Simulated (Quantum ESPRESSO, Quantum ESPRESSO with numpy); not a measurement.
Records of electronic-structure calculations.

### Carriers in PbS (Galena)

It takes space group Fm-3m (No. 225, cubic). Conventional cell: a = 5.931 Å, b = 5.931 Å, c = 5.931 Å, α = 90.00°, β = 90.00°, γ = 90.00°. Nearest to Pb lie 6 S at 2.97 Å. S has 6 Pb at 2.97 Å nearest. Farther neighbours and most contacts between anions are not listed.

```yaml
method: DFT PBE, scalar-relativistic, plane waves, PseudoDojo norm-conserving pseudopotentials, table sr-pbe-0.4.1-standard
program: Quantum ESPRESSO 7.5 and Quantum ESPRESSO with numpy post-processing
settings_of_one_run: cutoff 62 Ry, 10×10×10 k-mesh, fixed occupations, 18 bands
cost: 4 runs, 52 s in all on 4 MPI ranks of Arm Neoverse V2, shared host (the runs of this entry)
notes: The database entry behind the starting cell differs from later determinations by our own check (about 0.1 % short). Semilocal functionals usually give gaps that are too small, and light masses that are too light along with them. Spin–orbit coupling is left out, which can shift and split bands of the heavier elements.
gap: 0.369 eV, direct
valence_band_maximum: L
conduction_band_minimum: L
electron_masses_m: 0.126, 0.157, 0.157
electron_valleys: 4
hole_masses_m: 0.119, 0.119, 0.146
hole_valleys: 4
seebeck_coefficient_at_300_k_n_type_1e19_cm_minus3_x_y_z: -189, -189, -189 µV/K
```

PbS (Galena) has a direct gap of 0.37 eV at this level, from L to L, with conductivity masses of 0.14 mₑ (from the curvature) for electrons and 0.13 mₑ for holes. At 1e20 cm⁻³ and 300 K the power factor over τ is about equal for electrons and holes.

[Launcher and loader lines and one remark on files are left out of these logs.]

[Logs are printed without paths, hosts, clocks, repeated set-up lines and the standing remarks that a program may print on its own settings, such as how far it seeks lower states.]

[Hosts, paths, dates, database ids (printed as entryN), source tags and the programs' standing remarks are cut or masked in the printed files.]
